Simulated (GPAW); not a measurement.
# Quasiparticle renormalisation factor Z at the band edges of rutile SnO₂ from a single-pole screened interaction

Rutile SnO₂ becomes a transparent conductor when doped, and its use depends on where the band edges lie. A $GW$ calculation corrects a Kohn–Sham edge by a self-energy difference multiplied by a factor $Z$, which is also the share of the electron's spectral weight left in the main quasiparticle peak. How large is $Z$ near the gap, if only the valence density and the electronic dielectric constant are known?

## From the self-energy to Z

The quasiparticle energy satisfies $E=\varepsilon_n+\Sigma_n(E)-v_n^{xc}$. Expanding $\Sigma_n$ to first order about $\varepsilon_n$ gives

$$E-\varepsilon_n=Z\,[\Sigma_n(\varepsilon_n)-v_n^{xc}],\qquad Z=\frac{1}{1-\Sigma'},\qquad \Sigma'=\left.\frac{d\Sigma_n}{dE}\right|_{\varepsilon_n}.$$

Bare exchange does not depend on energy, so only the correlation part $\Sigma^c$ contributes to the slope.

**One pole for each wavenumber.** We treat the screening as homogeneous and isotropic, and gather all excitations of wavenumber $q$ into one:

$$\varepsilon^{-1}(q,\omega)-1=\frac{\omega_p^2}{\omega^2-\tilde\omega_q^2}.$$

The numerator gives the free-electron response at high frequency. Setting $\omega=0$ fixes the pole:

$$\tilde\omega_q=\frac{\omega_p}{\sqrt{1-1/\varepsilon(q)}}.$$

**The frequency integral.** With $v(q)=\frac{4\pi}{q^2}\frac{e^2}{4\pi\varepsilon_0}$ and $M_{nm}=\langle n|e^{i\mathbf q\cdot\mathbf r}|m\rangle$, the $GW$ expression is

$$\Sigma_n^c(E)=\frac{i}{2\pi}\sum_m\int\!\frac{d^3q}{(2\pi)^3}\,v(q)|M_{nm}|^2\int\! d(\hbar\omega)\,\frac{1}{E+\hbar\omega-\varepsilon_m\pm i\eta}\;\frac{(\hbar\omega_p)^2}{(\hbar\omega)^2-(\hbar\tilde\omega_q-i\eta)^2},$$

with the upper sign for empty states $m$ and the lower for filled ones. For empty states we close the contour in the upper half-plane, where only $\omega=-\tilde\omega_q$ lies. For filled states we close it below, around $\omega=+\tilde\omega_q$. Both residues give the same positive weight:

$$\Sigma_n^c(E)=\sum_m\int\!\frac{d^3q}{(2\pi)^3}\,v(q)|M_{nm}|^2\,\frac{(1-1/\varepsilon)\,\hbar\tilde\omega_q/2}{E-\varepsilon_m\mp\hbar\tilde\omega_q}.$$

Here we used $\omega_p^2/\tilde\omega_q=(1-1/\varepsilon)\tilde\omega_q$. The upper sign again belongs to empty states.

**The slope.** Differentiation squares the denominator and brings a minus sign, so filled and empty states both lower the slope. At a band edge each squared denominator is $(\hbar\tilde\omega_q+|\varepsilon_m-E|)^2$. We now replace $|\varepsilon_m-E|$ by the free recoil $\hbar^2q^2/2m_0$. The sum over states is then closed by $\sum_m|M_{nm}|^2=1$, and the angular integral gives $4\pi q^2\,dq$:

$$-\Sigma'=\frac{2}{\pi}\frac{e^2}{4\pi\varepsilon_0}\int_0^\infty\! dq\,f(q),\qquad f(q)=\frac{(1-1/\varepsilon)\,\hbar\tilde\omega_q}{2\,(\hbar\tilde\omega_q+\hbar^2q^2/2m_0)^2}.$$

**The static screening.** We interpolate between known limits:

$$\varepsilon(q)=1+\left[\frac{1}{\varepsilon_\infty-1}+\frac{q^2}{q_{TF}^2}+\left(\frac{\hbar^2q^2/2m_0}{\hbar\omega_p}\right)^2\right]^{-1}.$$

The first term gives $\varepsilon_\infty$ at long waves. The second is Thomas–Fermi screening, with $q_{TF}^2=4k_F/(\pi a_B)$ and $k_F=(3\pi^2n)^{1/3}$. The third is the response of free electrons at large $q$, where the pole energy tends to the recoil energy.

## The numbers for SnO₂

| quantity | symbol | value | unit | origin |
| --- | --- | --- | --- | --- |
| volume of the cell | $V$ | 71.53 | Å³ | from the cell |
| valence electrons in the cell: 2 Sn × 4 + 4 O × 6 (filled d shells not counted) | $N$ | 32 | – | counted from the periodic table |
| origin of the cell | $\text{cell}$ | measured (diffraction) | – | structure |
| k-point mesh of the calculation | $\mathbf{k}$ | 4×4×6 | – | setting of the run |
| electronic dielectric constant with local fields from a separate response run (6×6×9 mesh), mean | $\varepsilon_\infty$ | 4.253 | – | computed [1] |
| Kohn-Sham gap on the mesh | $E_g$ | 1.311 | eV | computed [2] |
| frequency treatment of the reference | $\omega$ | full frequency, Hilbert transform | – | setting of the run |

[1] Computed: GPAW 26.7.0, DFT, PBE, plane-wave PAW (GPAW data sets), scalar-relativistic, linear-response TDDFT, optical limit.

[2] Computed: GPAW 26.7.0, G0W0 on PBE, plane waves, PAW.

Constants: $\hbar^2/2m_0$ = 3.81 eV Å²; $e^2/4\pi\varepsilon_0$ = 14.4 eV Å; $a_B$ = 0.52918 Å.

The valence density is

$$n=\frac{N}{V}=\frac{32}{71.53\ \text{Å}^3}=0.4474\ \text{Å}^{-3}.$$

The plasma energy follows as

$$\hbar\omega_p=\sqrt{8\pi n\,\frac{e^2}{4\pi\varepsilon_0}\,\frac{\hbar^2}{2m_0}}=\sqrt{8\pi\times0.4474\times14.4\times3.81}\ \text{eV}=24.84\ \text{eV}.$$

Under the root, Å⁻³ · eV Å · eV Å² leaves eV², as it should. The Thomas–Fermi wavenumber is

$$q_{TF}=\sqrt{\frac{4\,(3\pi^2\times0.4474)^{1/3}}{\pi\times0.52918}}\ \text{Å}^{-1}=2.386\ \text{Å}^{-1}.$$

The integral is done by the midpoint rule. For each $q$ we evaluate $\varepsilon(q)$, then the pole, the recoil and $f$.

model screening and integrand at the centres of intervals of 0.5 1/Å (from the model's formulas):

| q (1/Å) | 1/ε | ħω̃ (eV) | recoil (eV) | integrand (1/eV) |
| --- | --- | --- | --- | --- |
| 0.25 | 0.242 | 28.5 | 0.238 | 0.0131 |
| 0.75 | 0.293 | 29.5 | 2.14 | 0.0104 |
| 1.25 | 0.390 | 31.8 | 5.95 | 0.00680 |
| 1.75 | 0.516 | 35.7 | 11.7 | 0.00385 |
| 2.25 | 0.643 | 41.6 | 19.3 | 0.00200 |
| 2.75 | 0.749 | 49.6 | 28.8 | 0.00101 |
| 3.25 | 0.827 | 59.7 | 40.2 | 5.17×10⁻⁴ |
| 3.75 | 0.881 | 72.0 | 53.6 | 2.72×10⁻⁴ |
| 4.25 | 0.918 | 86.7 | 68.8 | 1.47×10⁻⁴ |

In the second row, for example,

$$f=\frac{(1-0.293)\times29.5}{2\,(29.5+2.14)^2}\ \text{eV}^{-1}=0.0104\ \text{eV}^{-1}.$$

More than half of the sum comes from the first two rows, and the tail beyond the table adds less than one per cent. The last column adds up to $\sum f=0.0381\ \text{eV}^{-1}$. With the interval of 0.5 Å⁻¹,

$$-\Sigma'=\frac{2\times14.4}{\pi}\times0.0381\times0.5=0.175,$$

$$Z=\frac{1}{1+0.175}=0.851.$$

The long-wave pole lies at

$$\hbar\tilde\omega_0=\frac{24.84}{\sqrt{1-1/4.253}}\ \text{eV}=28.4\ \text{eV}.$$

This one energy stands for every long-wave excitation, electron–hole pairs as well as the plasmon, and it is fixed by the static screening alone. The last row of the next table names it after the plasmon satellite, but it does not predict where that satellite peaks. No loss or photoemission spectrum is held against it here.

| step | symbol | value | unit |
| --- | --- | --- | --- |
| valence-electron density | $n$ | 0.4474 | 1/Å³ |
| free-electron plasma energy | $\hbar\omega_p$ | 24.84 | eV |
| Thomas-Fermi wavenumber | $q_{TF}$ | 2.386 | 1/Å |
| sum of the integrand | $\sum f$ | 0.0381 | 1/eV |
| minus the slope | $-\Sigma'$ | 0.175 | – |
| renormalisation factor | $Z$ | 0.851 | – |
| energy of the plasmon satellite below a valence peak, long-wave limit | $\hbar\tilde\omega_0$ | 28.4 | eV |

## Against the full-frequency calculation

The reference is a computed $G_0W_0$ result on PBE that keeps the whole frequency dependence of the screening. It is a single run with a finite plane-wave cutoff for the screening and a finite number of empty bands, and it was not extrapolated. How far its $Z$ would move with larger settings or a denser mesh is not tested here, so the differences below are measured from this run and not from a converged limit.

| quantity | this estimate | held against | unit | estimate less reference |
| --- | --- | --- | --- | --- |
| Z, against G₀W₀ at the valence-band top | 0.851 | 0.751 (a) | – | +0.100 (+13.3 %) |
| Z, against the conduction-band bottom | 0.851 | 0.824 (a) | – | +0.027 (+3.3 %) |
| slope, against the mean of the two edges | 0.175 | 0.272 (a) | – | −0.0970 (−36 %) |

(a) Full calculation, as in [2].

The estimate lies above the reference at both edges. The slope is the stricter test, because $Z$ starts from one and only its departure from one is being predicted. The model finds about two thirds of the mean slope.

**Recoil.** A single free recoil stands in for a whole spread of energy differences. If this makes the slope too small, the error has a ceiling, since $|\varepsilon_m-E|$ cannot be less than zero. Striking out the recoil multiplies each row by $(1+\text{recoil}/\hbar\tilde\omega)^2$ and raises the sum by roughly a third. The mean reference slope is more than half as large again as the estimate, so recoil alone cannot account for the shortfall in the mean. At the conduction edge by itself it could: the reference slope there is 1/0.824 − 1 = 0.214, and the estimate without recoil reaches about 0.175 × 4/3 = 0.233.

**The single pole.** Suppose the true excitations have energies $\hbar\omega_i$ and shares $p_i$ of the total strength $\omega_p^2$. The static screening fixes $\sum p_i/\omega_i^2$, while the slope without recoil goes as $\sum p_i/\omega_i^3$. Because $x^{3/2}$ is convex in $x=1/\omega^2$, any spread of energies makes the slope steeper than one pole does. At fixed total strength and static screening, this gives the sign of the error for the long waves that dominate the sum. Here the interband excitations begin at the Kohn–Sham gap of 1.311 eV and so reach far below the pole. Under the same conditions, the spread also draws the mean energy of the missing spectral weight below the single pole, which is a further reason not to read 28.4 eV as the satellite's position.

**The input and the reference.** The $\varepsilon_\infty$ used here was computed in the random-phase approximation: local fields are included, but no exchange–correlation kernel. Without recoil, the long-wave integrand varies as $(1-1/\varepsilon_\infty)^{3/2}$. An error of 10 % in $\varepsilon_\infty$, plausible for PBE in an oxide, therefore shifts it by only about 5 %. The small PBE gap enters both sides: the estimate through $\varepsilon_\infty$, the reference through its excitation energies. The reference also treats the filled Sn 4d shells as active, which the density used here leaves out; they add screening at large $q$.

A homogeneous model must give both edges the same $Z$, whereas the reference values differ by roughly 0.07. One possible reason, which these calculations do not test, is that the valence top sits on compact O 2p orbitals, while the Sn 5s-like conduction bottom is spread out and closer to the model's free electron.

For SnO₂, then, the density and $\varepsilon_\infty$ give $Z$ of about 0.85. Measured against the unextrapolated reference, this is serviceable at the conduction edge, but a self-energy correction scaled with it would come out 13 % too large at the valence top.

## Where the formula holds

- **Energy:** The state must lie near the gap, with a correction small compared with $\hbar\tilde\omega_0$. For deep states near the poles of $\Sigma$, the full spectral function replaces a single $Z$.
- **Temperature:** Thermal energies are negligible beside the pole energy. Polar lattice vibrations, however, add a slope of their own within about a phonon energy of the edge, where a polaron treatment takes over.
- **Doping:** The crystal must be nearly free of carriers. In heavily doped, conducting SnO₂ a low-energy carrier plasmon, coupled to the polar phonons, needs its own pole.
- **Size:** Films and grains must be much thicker than the few ångströms set by the dominant $1/q$. In layers of about a nanometre, the surroundings take part in the long-wave screening.
- **Coupling:** The slope must stay well below one. For strongly localised open shells, corrections beyond $GW$ take over.

Measured cost of this study's runs, whether or not they are used above (GPAW, PBE, SnO2, 6 atoms), on shared hosts:

| run | k-mesh | cutoff | bands | screening cutoff | frequencies | local-field cutoff | hardware | wall time |
| --- | --- | --- | --- | --- | --- | --- | --- | --- |
| SCF | 6×6×8 | 600 eV | – | – | – | – | 8 MPI ranks of Arm Neoverse V2 | 25 s |
| states at fixed density | 4×4×6 | 600 eV | 469 | – | – | – | 8 MPI ranks of Arm Neoverse V2 | 60 s |
| G0W0 | 4×4×6 | 600 eV | 213 | 120 eV | full frequency | – | 8 MPI ranks of Arm Neoverse V2 | 6 min |
| SCF | 5×5×7 | 500 eV | – | – | – | – | 1 thread of Intel Xeon 6975P-C (Granite Rapids) | 25 s |
| states at fixed density | 6×6×9 | 500 eV | – | – | – | – | 1 thread of Intel Xeon 6975P-C (Granite Rapids) | 2.2 min |
| dielectric function | 6×6×9 | 500 eV | – | – | – | 50 eV | 1 thread of Intel Xeon 6975P-C (Granite Rapids) | 20 s |

Each time is that of one step. Some steps read the files of earlier runs, which need not all be listed here.

[Starting structures of one or more of these runs were taken from the Crystallography Open Database.]
